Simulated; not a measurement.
# Optical response of a layer of SrPb2N2, part 2 of 2

Wanted: the polarisability per area and the absorbance of a SrPb2N2 sheet.

DFT, PBE, plane-wave PAW, default files, scalar-relativistic, independent-particle optical response without local fields.

So far: Set-up; Relaxation.

**3. Ground state and bands**

First the ground state: is it a metal or has it a gap?

This step: DFT, PBE, plane-wave PAW, default files, scalar-relativistic, ground state.

The cell differs from the one that the last finished run ended in (c 35.415 → 20.830 Å).

input.yaml

```yaml
crystal:
  lattice:
    - [3.6018423509, 2.9e-09, 0.0]
    - [-1.800921178, 3.1192869749, 0.0]
    - [0.0, 0.0, 20.83]
  atoms:
    - { symbol: Pb, position: [0.0, 0.0, 0.3600634226] }
    - { symbol: Pb, position: [0.3333333333, 0.6666666667, 0.6399365774] }
    - { symbol: Sr, position: [0.6666666667, 0.3333333333, 0.5] }
    - { symbol: "N", position: [0.0, 0.0, 0.5781350055] }
    - { symbol: "N", position: [0.3333333333, 0.6666666667, 0.4218649945] }
kpoints:
  mp_grid: { grid: [9, 9, 1] }
  band_path:
    path:
      - [0.0, 0.0, 0.0]
      - [0.5, 0.0, 0.0]
      - [0.33333333, 0.33333333, 0.0]
      - [0.0, 0.0, 0.0]
    npoints: 20
scf:
  occupations: { method: fermi_dirac, width: 0.05 }
  n_extra_bands: 9
hamiltonian:
  xc: pbe
  pseudopotentials: { kind: paw }
output:
  forces: true
  stress: true
  populations: true
  write_bands: true
```

Started as:

```console
$ dft run input.yaml --threads 4 --pin off --max-ram 8192MiB --backend cpu --events-out ev --progress --plain --runs-dir out
```

Numbers of over 12 decimals in the logs are rounded to 6 here.

The program printed:

```text
[...]
Crystal: 5 atoms, lattice volume = 234.029 Å³
Basis set: ecut = 420 eV, 4521 PW (Γ), exchange–correlation on 50×50×288 points (8 copies of the dense FFT grid, shifted against one another)
Bands: 33, of which v1, the nominal top of the filled ones, is band 24 counted from 1 (23 counted from 0)
Symmetry: 12 space group operations
[...]
k-points: 12 of 81
[...]
SCF iter   1: F=—  HF=-28125.508816 eV  |F-HF|=—  |Δ(HF+E_count)|=         —  Δρ=2.26e-3  dr2=7.67e-2  ethr=1.77e-3  ⟨swp⟩=11.1  Hψ=2607  notcnv=0  defer=7
[...]
SCF iter   7: F=-28125.500950 eV  HF=-28125.500950 eV  |F-HF|=5.20e-8  |Δ(HF+E_count)|=   7.93e-7  Δρ=3.29e-6  dr2=9.29e-8  ethr=2.08e-10  ⟨swp⟩=14.9  Hψ=2730  notcnv=0
SCF 1 converged in 7 iterations: F = -28125.500950 eV  dr2 = 9.29e-8
[...]
NSCF: frozen V_eff on 61 k-points
SCF converged after 7 iterations
Free energy (F): -28125.500950 eV
[...]
Internal energy: -28125.500950 eV  (E = F + TS)
E sigma→0 (E₀):  -28125.500950 eV
Entropy (-TS):   -0.000000 eV (-0.000 meV/atom)
Fermi energy:    2.355114 eV
[...]
--- Forces (eV/Å), atoms counted from 1 ---
  atom   1  Pb    -0.00000000    -0.00000000     0.00092825
  atom   2  Pb     0.00000000     0.00000000    -0.00092825
  atom   3  Sr     0.00000000    -0.00000000     0.00000000
  atom   4  N     -0.00000000    -0.00000000     0.00459499
  atom   5  N      0.00000000     0.00000000    -0.00459499
  max |Σ_I F_I| component: 5.44e-17 eV/Å
--- Stress (GPa, compression-positive) ---
        0.007000      -0.000000       0.000000
       -0.000000       0.007000       0.000000
       -0.000000       0.000000       0.006498
  P = ⅓ Tr σ = 0.0068 GPa (0.068 kbar)
--- Band table (eV; the first three rows and the last of 12) ---
  k-point 0: bands = [... 20 lower, 0.7525, 1.2759, 1.2759, 1.6157, 2.9864, 3.5544, 5.7636, 6.1254, ... 5 higher]
  k-point 1: bands = [... 20 lower, 0.6986, 0.9016, 1.1493, 1.6249, 3.5947, 3.8116, 5.9698, 6.2367, ... 5 higher]
  k-point 2: bands = [... 20 lower, 0.5172, 0.8848, 0.9582, 1.3814, 4.2161, 4.5979, 5.5306, 5.8463, ... 5 higher]
  k-point 11: bands = [... 20 lower, -0.1867, -0.1867, 0.7896, 0.7896, 4.2337, 4.4736, 5.2609, 5.2609, ... 5 higher]
--- Löwdin populations: 5 sites ---
  site symbol       q [e]
     0     Pb     13.5434
     1     Pb     13.5434
     2     Sr      8.3431
     3      N      6.0861
     4      N      6.0861
  spilling = 0.008289 (of n_electrons = 48.000000)
```

Run time: 4.9 s. Hardware: 4 threads of Arm Neoverse V2, shared host; peak memory 0.62 GiB.

Read-outs, printed or worked out from the files:

- free energy: -28125.5010 eV
- Fermi energy: 2.355 eV
- gap by band count: 1.362 eV
- electrons: 48
- symmetry operations: 12
- gap on the path: 1.342 eV
- least direct gap on the path: 1.371 eV

There is a gap, 1.34 eV on the path, so no carriers' term is needed.

Electronic bands along the path, in eV, zero at the Fermi level; v1 is the highest filled band, c1 the lowest empty one:

```tsv
point	v4	v3	v2	v1	c1	c2	c3	c4
Γ	-1.60	-1.08	-1.08	-0.74	0.63	1.20	3.41	3.77
halfway	-1.90	-1.53	-1.42	-0.99	1.92	2.30	3.10	3.18
M	-2.31	-2.01	-1.85	-1.12	1.09	1.31	2.67	4.09
halfway	-2.62	-2.32	-1.70	-1.33	1.55	1.65	3.19	3.95
K	-2.54	-2.54	-1.56	-1.56	1.88	2.12	2.91	2.91
halfway	-2.20	-2.04	-1.21	-1.14	2.29	2.51	3.24	3.28
Γ	-1.60	-1.08	-1.08	-0.74	0.63	1.20	3.41	3.77
```

**4. Spectrum**

With the density converged, the vertical transitions are summed over the zone.

This step: DFT, PBE, plane-wave PAW, default files, scalar-relativistic, independent-particle optical response without local fields.

input.yaml, the sections that differ from step 3:

```yaml
kpoints:
  mp_grid: { grid: [9, 9, 1] }
scf:
  occupations: { method: fixed }
output:
  optics:
    e_range: [0, 15]
    de: 0.05
    sigma: 0.15
    nscf_kmesh: { grid: [12, 12, 1] }
    bands: { spectra_wanted_up_to: 15 }
# crystal, hamiltonian: as in step 3
```

The program printed:

```text
[...]
Crystal: 5 atoms, lattice volume = 234.029 Å³
Basis set: ecut = 420 eV, 4521 PW (Γ)
Bands: 29, of which v1, the nominal top of the filled ones, is band 24 counted from 1 (23 counted from 0)
Symmetry: 12 space group operations
[...]
k-points: 12 of 81
[...]
SCF iter   1: F=—  HF=-28125.511216 eV  |F-HF|=—  |Δ(HF+E_count)|=         —  Δρ=2.32e-3  dr2=8.58e-2  ethr=1.77e-3  ⟨swp⟩=5.4  Hψ=1634  notcnv=0  defer=36
[...]
SCF iter  10: F=-28125.500961 eV  HF=-28125.500961 eV  |F-HF|=1.09e-11  |Δ(HF+E_count)|=  3.64e-12  Δρ=4.08e-8  dr2=3.08e-12  ethr=1.00e-12  ⟨swp⟩=14.2  Hψ=2004  notcnv=0
SCF 1 converged in 10 iterations: F = -28125.500961 eV  dr2 = 3.08e-12
[...]
output.optics: what the bands over the 85 summed would add to eps1, eps2 and the energy-loss function is held between a lower and an upper bound (8 Lanczos steps). eps1, eps2 and their loss function (loss_summed_bands) are given on every row as the summed bands alone make them. Along an axis, on a row where the two bounds hold the loss function to about 1 % of the greater of itself and 0.5 % of |1/eps|, its cell (loss_completed) is given, with the completed eps1 and eps2 that it is formed of (a cell that is left empty reads nan in the table and null in the record). The two bounds hold it so along every axis on all 301 rows up to 15.000 eV. [rest of the remark cut]
SCF converged after 10 iterations
Free energy (F): -28125.500961 eV
[...]
Internal energy: -28125.500961 eV  (E = F + TS)
E sigma→0 (E₀):  -28125.500961 eV
Fermi energy:    1.624961 eV
[...]
--- Band table (eV; the first three rows and the last of 12) ---
  k-point 0: bands = [... 20 lower, 0.7526, 1.2760, 1.2760, 1.6158, 2.9865, 3.5544, 5.7657, 6.1267, ... 1 higher]
  k-point 1: bands = [... 20 lower, 0.6987, 0.9016, 1.1494, 1.6250, 3.5947, 3.8116, 5.9718, 6.2378, ... 1 higher]
  k-point 2: bands = [... 20 lower, 0.5173, 0.8849, 0.9583, 1.3815, 4.2161, 4.5979, 5.5307, 5.8464, ... 1 higher]
  k-point 11: bands = [... 20 lower, -0.1866, -0.1866, 0.7897, 0.7897, 4.2337, 4.4736, 5.2609, 5.2609, ... 1 higher]
```

Elapsed: 32 s, on 4 threads; peak memory 1.1 GiB.

This step gave:

- static polarisability along x: 7.373 Å
- onset (0.5 % absorbance, or the direct gap if higher): 1.618 eV
- strongest absorbance peak: 3.313 eV
- peak absorbance: 25.68 %
- least direct gap on the mesh: 1.371 eV
- bands summed: 85
- spectra valid up to: 21.31 eV
- program's estimate of the k-sum error in Im epsilon: 0.12 %
- electrons in the f-sum: 32.51

The absorbance of the free sheet, E ∥ x or y has structure finer than the step of the table below, so its rows give means over 0.5 eV, whole bins alone (the curve runs from 0 to 15 eV). Peaks (eV: height): 3.30: 25.7, 4.60: 23.1, 6.35: 19.0, 9.50: 11.2.

Table of absorbance of the free sheet, E ∥ x or y by photon energy; means over each step:

photon energy (eV), absorbance of the free sheet, E ∥ x or y (%) and a bar:
```
      1.0        0.0 
      1.5        0.3 
      2.0        3.2 ####
      2.5        7.6 ##########
      3.0       18.1 #######################
      3.5       23.2 ##############################
      4.0       19.3 #########################
      4.5       21.9 ############################
      5.0       17.4 #######################
      5.5       14.4 ###################
      6.0       15.3 ####################
      6.5       16.8 ######################
      7.0       11.2 ###############
      7.5        8.0 ##########
      8.0        6.6 #########
      8.5        5.6 #######
      9.0        7.5 ##########
      9.5       10.7 ##############
     10.0        6.3 ########
     10.5        5.8 #######
     11.0        6.6 #########
     11.5        5.6 #######
     12.0        5.3 #######
     12.5        4.9 ######
     13.0        6.2 ########
     13.5        5.3 #######
     14.0        4.4 ######
     14.5        4.1 #####
```

Table of Im polarisability per area, E ∥ x or y by photon energy; read off at these points:

photon energy (eV), Im polarisability per area, E ∥ x or y (Å) and a bar:
```
     1.00        0.0 
     1.50        0.1 
     2.00        2.6 #####
     2.50        5.6 ##########
     3.00       12.0 #####################
     3.25       17.2 ##############################
     3.50       14.5 #########################
     4.00        9.4 ################
     4.50       10.4 ##################
     5.00        6.3 ###########
     5.50        4.6 ########
     6.00        4.7 ########
     6.35        5.9 ##########
     6.50        5.3 #########
     7.00        2.8 #####
     7.50        1.9 ###
     8.00        1.4 ##
     8.50        1.0 ##
     9.00        1.3 ##
     9.50        2.1 ####
    10.00        1.0 ##
    10.50        0.9 ##
    11.00        1.0 ##
    11.50        0.8 #
    12.00        0.8 #
    12.50        0.6 #
    13.00        0.9 ##
    13.50        0.7 #
    14.00        0.5 #
    14.50        0.4 #
    15.00        0.5 #
```

The Re polarisability per area, E ∥ x or y by photon energy:

```tsv
photon energy (eV)	Re polarisability per area, E ∥ x or y (Å)
0.0	7.37
0.5	7.53
1.0	8.08
1.5	9.64
2.0	10.8
2.5	12.0
3.0	14.4
3.5	0.557
4.0	1.28
4.5	-0.342
5.0	-2.85
5.5	-2.51
6.0	-1.40
6.5	-3.45
7.0	-3.17
7.5	-2.66
8.0	-1.68
8.5	-1.46
9.0	-0.430
9.5	-1.19
10.0	-1.51
10.5	-0.818
11.0	-1.00
11.5	-0.881
12.0	-0.674
12.5	-0.580
13.0	-0.560
13.5	-0.686
14.0	-0.498
14.5	-0.437
15.0	-0.352
```

**5. Static response with local fields**

Perturbation theory gives the static response with local fields and the functional's kernel, and it needs no empty bands.

This step: DFT, PBE, plane-wave PAW, default files, scalar-relativistic, static field response by perturbation theory with local fields.

input.yaml, the sections that differ from step 4:

```yaml
crystal:
  lattice:
    - [3.6018423509, 2.9e-09, 0.0]
    - [-1.800921178, 3.1192869749, 0.0]
    - [0.0, 0.0, 20.83]
  atoms:
    - { symbol: Pb, position: [0.0, 0.0, 0.3600634226] }
    - { symbol: Pb, position: [0.3333333333, 0.6666666667, 0.6399365774] }
    - { symbol: Sr, position: [0.6666666667, 0.3333333333, 0.5] }
    - { symbol: "N", position: [0.0, 0.0, 0.5781350055] }
    - { symbol: "N", position: [0.3333333333, 0.6666666667, 0.4218649945] }
  periodic: [true, true, false]
dielectric: {}
# kpoints, scf, hamiltonian: as in step 4
# output: removed
```

The program printed:

```text
[...]
Warning: crystal.symmetry: narrowed to the stabiliser of the run's FFT grids — unitary ops 12 → 6. A dielectric: run reduces its k-points by its symmetry operations and, unless it solves one direction alone, fills in the field directions that it does not solve by them, which is exact only for operations that map its FFT grids onto themselves: under any other, a row that it fills in would bear another direction's share of the grids' error, or an atom's Born charges a like atom's. Excluded: 6 operations. The run can therefore solve more perturbations, solve them on more k-points, or both, and cost more. [rest of the remark cut]
[...]
Crystal: 5 atoms, lattice volume = 398.394 Å³
Basis set: ecut = 420 eV, 7679 PW (Γ), exchange–correlation on 50×50×480 points (8 copies of the dense FFT grid, shifted against one another)
Bands: 29, of which v1, the nominal top of the filled ones, is band 24 counted from 1 (23 counted from 0)
Symmetry: 12 space group operations
k-points: 25 of 81 (irreducible under 2 space group operations, time reversal used)
[...]
SCF iter   1: F=—  HF=-28125.510192 eV  |F-HF|=—  |Δ(HF+E_count)|=         —  Δρ=1.81e-3  dr2=8.71e-2  ethr=1.77e-3  ⟨swp⟩=7.9  Hψ=4287  notcnv=0  defer=76
[...]
SCF iter  10: F=-28125.500873 eV  HF=-28125.500873 eV  |F-HF|=1.38e-10  |Δ(HF+E_count)|=  7.28e-12  Δρ=3.68e-8  dr2=5.90e-12  ethr=1.00e-12  ⟨swp⟩=23.0  Hψ=5872  notcnv=0
SCF 1 converged in 10 iterations: F = -28125.500873 eV  dr2 = 5.90e-12
[...]
DFPT response loops at Γ: preconditioner auto → none (the input reference at scf.mixing.eps_inf says where Resta's filter doesn't serve); β = 0.50; Broyden in place of MSR1
── the response to a field inside a basis, on 12×12×1 k-points: an SCF that follows is theirs, and a resumed run solves both again ──
Bands: 25, of which v1, the nominal top of the filled ones, is band 24 counted from 1 (23 counted from 0)
k-points: 42
[...]
Eigensolver: Dense (42 Hₖ)
SCF iter   1: F=—  HF=-28125.479339 eV  |F-HF|=—  |Δ(HF+E_count)|=         —  Δρ=9.24e-5  dr2=9.90e-6  ethr=1.00e-1
[...]
SCF iter   5: F=-28125.479347 eV  HF=-28125.479347 eV  |F-HF|=3.12e-9  |Δ(HF+E_count)|=   3.17e-8  Δρ=2.28e-6  dr2=1.15e-8  ethr=9.70e-10
SCF 1 converged in 5 iterations: F = -28125.479347 eV  dr2 = 1.15e-8
[...]
SCF converged after 10 iterations
Free energy (F): -28125.500873 eV
[...]
Internal energy: -28125.500873 eV  (E = F + TS)
E sigma→0 (E₀):  -28125.500873 eV
Fermi energy:    -4.493568 eV
[...]
--- Band table (eV; the first three rows and the last of 25) ---
  k-point 0: bands = [... 20 lower, -5.3659, -4.8425, -4.8425, -4.5028, -3.1319, -2.5644, -0.2560 (-0.2726°), -0.1705, ... 1 higher]
  k-point 1: bands = [... 20 lower, -5.4198, -5.2169, -4.9692, -4.4936, -2.5235, -2.3072, -0.0667 (-0.0817°), -0.0034, ... 1 higher]
  k-point 2: bands = [... 20 lower, -5.6012, -5.2337, -5.1603, -4.7371, -1.9025, -1.5201, -0.5900 (-0.5900°), -0.2708, ... 1 higher]
  k-point 24: bands = [... 20 lower, -6.6523, -6.0038, -5.1030, -5.0683, -1.6978, -1.6146, -0.3067, -0.1880, ... 1 higher]
  ° read free of the cell's end (the report's vacuum.weakly_bound_levels)
--- Dielectric response (ions clamped): 3 representative field directions + reference, inside a basis on a mesh of 144 k-points (Σ response iterations 21) ---
  ε∞ (high-frequency dielectric tensor):
        3.444602    -0.000000     0.000000
       -0.000000     3.444602    -0.000000
        0.000000    -0.000000     1.238051
  α∞ (the layer's polarisability for a field applied outside it; Å, Gaussian; ε∞ is over the cell's 35.460 Å):
        6.898125    -0.000000     0.000000
       -0.000000     6.898125    -0.000000
        0.000000    -0.000000     0.671728
  Born effective charges Z* (e; rows j = field, columns β = displacement):
    site 0:
         2.62262   -0.00000    0.00000
        -0.00000    2.62262   -0.00000
         0.00000   -0.00000    0.12652
    site 1:
         2.62262   -0.00000    0.00000
        -0.00000    2.62262   -0.00000
         0.00000   -0.00000    0.12652
    site 2:
         2.15213   -0.00000    0.00000
        -0.00000    2.15213   -0.00000
         0.00000   -0.00000    0.41013
    site 3:
        -3.69869    0.00000   -0.00000
         0.00000   -3.69869    0.00000
        -0.00000    0.00000   -0.33159
    site 4:
        -3.69869    0.00000   -0.00000
         0.00000   -3.69869    0.00000
        -0.00000    0.00000   -0.33159
  Z* charge neutrality: 8.464e-3 e pre-enforcement
  solved inside a basis spanned on kpoints, on 12×12×1 k-points transformed towards the longest dipole: ε∞ is read to err by 1.5e-2, Z* by 2.2e-2 e (field_mesh: kpoints solves on kpoints); Z* is corrected for what the basis lacks
```

Wall time 99 s (4 threads); peak memory 1.9 GiB; 6.3 min of CPU time.

This step gave:

| Property | Result |
| --- | --- |
| static polarisability along x | 6.898 Å |

Polarisability per area with local fields (Å):

```
6.90 0.00 0.00
0.00 6.90 0.00
0.00 0.00 0.67
```

Diagonal elements. Born, by row:

```tsv
atom	Z*xx (e)	Z*yy (e)	Z*zz (e)
Pb1	2.623	2.623	0.127
Pb2	2.623	2.623	0.127
Sr3	2.152	2.152	0.41
N4	-3.699	-3.699	-0.332
N5	-3.699	-3.699	-0.332
```

The principal values of the polarisability per area with local fields are 0.67, 6.90 and 6.90 Å.

**6. What came out**

```json
{"gap on the path": "1.34 eV", "least direct gap on the path": "1.37 eV", "static polarisability along x": "7.37 Å", "onset (0.5 % absorbance, or the direct gap if higher)": "1.62 eV", "strongest absorbance peak": "3.31 eV", "peak absorbance": "25.7 %", "static polarisability along x (static response with local fields)": "6.90 Å"}
```

**Reading.** At this level (PBE, independent particles) the SrPb2N2 sheet has a static in-plane polarisability of 7.37 Å (6.90 Å with local fields) and absorbs 4.6 % of green light at normal incidence. The gap on the path, 1.34 eV, is indirect by a hair: the least direct gap lies 29 meV higher. In the base run the highest peak of the absorbance is 25.7 % of normally incident light, at 3.31 eV (E ∥ x, up to 15 eV). With local fields and the functional's kernel the static response is 6.90 against 7.37 for independent particles (-6 %). In the base spectrum excitons and phonon-assisted transitions are missing, and so are local fields; PBE gaps are as a rule too small, which pulls the onset down and the polarisability up, while the missing spin-orbit coupling works the other way with such heavy atoms. In the base run ε includes the program's bounded estimate of what the bands above those summed add. Spin-orbit coupling is left out although heavy atoms are present. In the base run the cell is 20.8 Å high, and the in-plane polarisability is (ε − 1) times that height over 4π; a run in another cell uses its own height.

[Logs are printed without paths, hosts, clocks, repeated set-up lines and the standing remarks that a program may print on its own settings, such as how far it seeks lower states.]

[Hosts, paths, dates, database ids (printed as entryN), source tags and the programs' standing remarks are cut or masked in the printed files.]
